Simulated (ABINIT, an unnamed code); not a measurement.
# CsHgF3 (Pm-3m): G0W0 on several meshes in ABINIT, part 2 of 2

Wanted: mesh dependence of G0W0 for CsHgF3 (Pm-3m).

ABINIT 10.8.3; LDA and many-body steps on it, plane waves. Known limits of the many-body steps: not at the basis limit; d shell near the gap, gap tends to lie low; no spin-orbit coupling; coarse k mesh.

So far. Step 4 (2×2×2): The gap on the mesh goes from 0.45 eV to 2.37 eV, a correction of +1.93 eV. Step 5 (Empty states on the mesh, 4×4×4 mesh, 96 bands): On this mesh the gap is 0.445 eV.

**7. 4×4×4**

This step: G0W0 on LDA, plane waves, norm-conserving pseudopotentials.

The input, run.abi:

```
acell 3*1.0 Angstrom
rprim 
  4.570000000000 0.000000000000 0.000000000000
  0.000000000000 4.570000000000 0.000000000000
  0.000000000000 0.000000000000 4.570000000000
ntypat 3
znucl 55 80 9
natom 5
typat 1 2 3 3 3
xred 
  0.000000000000 0.000000000000 0.000000000000
  0.500000000000 0.500000000000 0.500000000000
  0.000000000000 0.500000000000 0.500000000000
  0.500000000000 0.000000000000 0.500000000000
  0.500000000000 0.500000000000 0.000000000000
pp_dirpath "pseudos"
pseudos "Cs.upf, Hg.upf, F.upf"
ecut 36
ngkpt 4 4 4
nshiftk 1
shiftk 0 0 0
kptopt 1
chksymbreak 0
istwfk *1
occopt 1
irdwfk 1
optdriver 4
nband 88
gwcalctyp 0
ecutsigx 36
symsigma 1
nkptgw 2
kptgw 
  0.5000000000 0.5000000000 0.2500000000
  0.0000000000 0.0000000000 0.0000000000
bdgw 
  24 28
  23 28
ecuteps 4.2
irdscr 1
ppmodel 1
indata_prefix "in"
outdata_prefix "out"
tmpdata_prefix "tmp"
```

Run with:

```bash
$ OMP_NUM_THREADS=1 mpirun -n 4 abinit run.abi > log
```

Numbers of over 12 decimals in the logs are rounded to 6 here.

The log of the run:

```text
.Version 10.8.3 of ABINIT. v10.8.2 released Aug 2026.

 Symmetries : space group Pm -3 m (#221); Bravais cP (primitive cubic)
[... echo of the input left out ...]
== DATASET  1 ==================================================================
-   mpi_nproc: 4, omp_nthreads: 1 (-1 if OMP is not activated)

--- !DatasetInfo
iteration_state: {dtset: 1, }
dimensions: {natom: 5, nkpt: 10, mband: 88, nsppol: 1, nspinor: 1, nspden: 1, mpw: 6704, }
cutoff_energies: {ecut:  36.0, pawecutdg:  -1.0, }
electrons: {nelect:   5.00000000E+01, charge:   0.00000000E+00, occopt:   1.00000000E+00, tsmear:   1.00000000E-02, }

 SIGMA: Calculation of the GW corrections

 Based on a program developped by R.W. Godby, V. Olevano, G. Onida, and L. Reining.
 Incorporated in ABINIT by V. Olevano, G.-M. Rignanese, and M. Torrent.
.Using double precision arithmetic ; gwpc =  8

[... cell and pseudopotentials left out ...]
--------------------------------------------------------------------------------

 ==== K-mesh for the wavefunctions ====
 Number of points in the irreducible wedge :    10
[... list of points left out ...]
 Together with 48 symmetry operations and time-reversal symmetry
 yields    64 points in the full Brillouin Zone.

 ==== Q-mesh for screening function ====
 Number of points in the irreducible wedge :    10
[... list of points left out ...]
 Together with 48 symmetry operations and time-reversal symmetry
 yields    64 points in the full Brillouin Zone.

 vcoul_init : cutoff-mode = AUXILIARY_FUNCTION
 q-points for optical limit:   1
     1)      0.000010    0.000020    0.000030
 setmesh: FFT mesh size selected  =    48x   48x   48
          total number of points  =       110592

 Number of electrons calculated from density =   50.0000; Expected =   50.0000
[...]
number of omega for Sigma on real axis              0
 max omega for Sigma on real axis  [eV]           0.00
 zcut for avoiding poles [eV]                     0.10

 EPSILON^-1 parameters (SCR file):
 dimension of the eps^-1 matrix on file            251
 dimension of the eps^-1 matrix used               251
 number of plane-waves for wavefunctions          6667
 number of bands                                    88
 number of q-points in IBZ                          10
 number of frequencies                               2
 number of real frequencies                          1
 number of imag frequencies                          1

 matrix elements of self-energy operator (all in [eV])

 Perturbative Calculation

--- !SelfEnergy_ee
iteration_state: {dtset: 1, }
kpoint     : [   0.500,    0.500,    0.250, ]
spin       : 1
KS_gap     :    4.425
QP_gap     :    6.802
Delta_QP_KS:    2.377
data: !SigmaeeData |
     Band     E0 <VxcDFT>   SigX SigC(E0)      Z dSigC/dE  Sig(E)    E-E0       E
       24   1.422 -23.347 -29.126   4.967   0.790  -0.265 -23.988  -0.641   0.780
       25   2.484 -24.713 -30.377   4.982   0.791  -0.264 -25.252  -0.539   1.945
       26   6.909 -17.790 -12.832  -2.685   0.808  -0.237 -15.952   1.837   8.747
[...]
--- !SelfEnergy_ee
iteration_state: {dtset: 1, }
kpoint     : [   0.000,    0.000,    0.000, ]
spin       : 1
KS_gap     :    2.582
QP_gap     :    5.139
Delta_QP_KS:    2.557
data: !SigmaeeData |
     Band     E0 <VxcDFT>   SigX SigC(E0)      Z dSigC/dE  Sig(E)    E-E0       E
[...]
27   8.932  -8.341  -3.653  -3.092   0.869  -0.151  -6.955   1.386  10.318
       28   8.932  -8.341  -3.653  -3.092   0.869  -0.151  -6.955   1.386  10.318

== END DATASET(S) ==============================================================
================================================================================

 -outvars: echo values of variables after computation  --------
           etotal      0.0000000000E+00
            nband          88
             nkpt          10
          spgroup         221
 [... the other variables as echoed above ...]

 Calculation completed.
```

This step gave:

```yaml
g0w0_gap_on_the_points_computed: 2.444 eV
starting_gap_on_the_mesh: 0.4449 eV
k_of_the_valence_top: 0.5, 0.5, 0.25
k_of_the_conduction_bottom: 0, 0, 0
z_at_the_valence_top: 0.791
z_at_the_conduction_bottom: 0.844
least_direct_g0w0_gap_on_the_computed_points: 5.139 eV
```

Against G0W0 in ABINIT (2×2×2 mesh, 88 bands, screening to 114.3 eV, Godby-Needs plasmon pole), the gap moves by +0.072 eV.

**8. The runs together**

| run | mesh | bands | screening cutoff (eV) | DFT gap (eV) | gap on the mesh (eV) | direct (eV) | ε∞ used |
| --- | --- | --- | --- | --- | --- | --- | --- |
| 2×2×2 | 2×2×2 | 88 | 114.3 | 0.445 | 2.372 | 5.122 | 3.36 |
| 4×4×4 | 4×4×4 | 88 | 114.3 | 0.445 | 2.444 | 5.139 | 3.31 |

**9. Results**

* 2×2×2: 2.372 eV
* 4×4×4: 2.444 eV
* known limits: not at the basis limit; d shell near the gap, gap tends to lie low; no spin-orbit coupling; coarse k mesh

In words: 4×4×4: +0.072 eV against 2×2×2. Bands and cutoff are finite, so the gap is not at the basis limit. The miss can reach some tenths of an eV and take either sign; the mesh is an error of its own. In the G0W0 runs levels were corrected at 2 k points alone, so a gap called «on the mesh» is the least over those, and an edge elsewhere would be missed. The 2×2×2 mesh is coarse for this cell, which bears on the long-range parts of exchange and screening. This is the ideal cubic cell; many perovskites, halides above all, are cubic only on average, and local tilts or off-centring can widen the gap. A d shell, filled or nearly so, lies near the gap. One-shot GW converges very slowly in bands there, not always from below, and on a semilocal start the gap tends to come out low; starts rich in exact exchange can overshoot instead. The many-body steps are scalar-relativistic: spin-orbit coupling is not in them.

[Paths, hosts, dates, memory and timing lines, banners, echoed tables and standing remarks are left out of the program output.]

[Logs are printed without paths, hosts, clocks, repeated set-up lines and the standing remarks that a program may print on its own settings, such as how far it seeks lower states.]

[Runs of the session that timed out or met a known fault of the program may be left out.]

[Hosts, paths, dates, database ids (printed as entryN), source tags and the programs' standing remarks are cut or masked in the printed files.]

[G0W0 gaps are taken among the corrected bands and points alone; a level outside them can change the order at an edge.]

[Where the unnamed code stands beside ABINIT at settings called matched, ABINIT's density can come from a denser mesh and the files from another edition; pairs whose starting gaps differed by over 0.03 eV were left out, so agreement reads better than it is.]
